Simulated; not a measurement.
System: CsFe2As2, space group I4/mmm.

```
Cs Fe As
1.0
    -1.83584    1.83584    8.00644
     3.67167   -3.67167   16.01288
     1.83584    1.83584   -8.00644
Cs Fe As
2 4 4
Direct
  0.00000 0.00000 0.00000
  0.00000 0.50000 0.00000
  0.75000 0.12500 0.50000
  0.75000 0.62500 0.50000
  0.25000 0.37500 0.50000
  0.25000 0.87500 0.50000
  0.65563 0.32782 0.00000
  0.65563 0.82782 0.00000
  0.34437 0.17218 0.00000
  0.34437 0.67218 0.00000
```

Method: PBEsol; plane-wave spin-polarised DFT, collinear, default PAW files, self-consistent single point. Settings: cutoff 420 eV, 14×7×14 k-mesh, Fermi-Dirac occupations, smearing width 0.1 eV, search for lower states off, initial order antiferro q=(0,1/2,0) +-+-, supercell matrix ([1, 0, 0], [0, 2, 0], [0, 0, 1]), start orbitals atoms, PAW set soft 2, starting moments 0 0 2.8 -2.8 2.8 -2.8 0 0 0 0 μB. Functional: PBEsol. The cell is a computed entry of a database, at its computed volume; whether it is the phase that this substance takes at low temperature was not checked, so the results belong to this structure alone. The program's own search for lower states was off in the run that this rests on.

What does the calculation give for the site moment?

Opposed moments of equal size cancel, so the cell has no net moment. Symmetry leaves 3 kinds of site among the 10 atoms, and equivalent atoms carry values of equal size. Of the site moment by atom, the largest in size is 1.58 μB, on Fe3.

Site moment by atom:

```csv
atom,site moment (μB)
Cs1,0.00
Cs2,0.00
Fe3,1.58
Fe4,-1.58
Fe5,1.58
Fe6,-1.58
As7,-0.04
As8,0.04
As9,-0.04
As10,0.04
```

Measured cost: 3.3 min on 4 threads of Arm Neoverse V2, shared host (SCF, PBEsol, spin-polarised, CsFe2As2, 10 atoms, k-mesh 14×7×14, cutoff 420 eV).

[Logs and program files are shortened in this print: banners, set-up blocks, solver, clock and traceback lines can be left out without a mark of their own.]

[Logs are printed without paths, hosts, clocks, repeated set-up lines and the standing remarks that a program may print on its own settings, such as how far it seeks lower states.]

[Hosts, paths, dates, database ids (printed as entryN), source tags and the programs' standing remarks are cut or masked in the printed files.]

[Where a cell is said to come from a database of computed structures, the database is the Materials Project.]
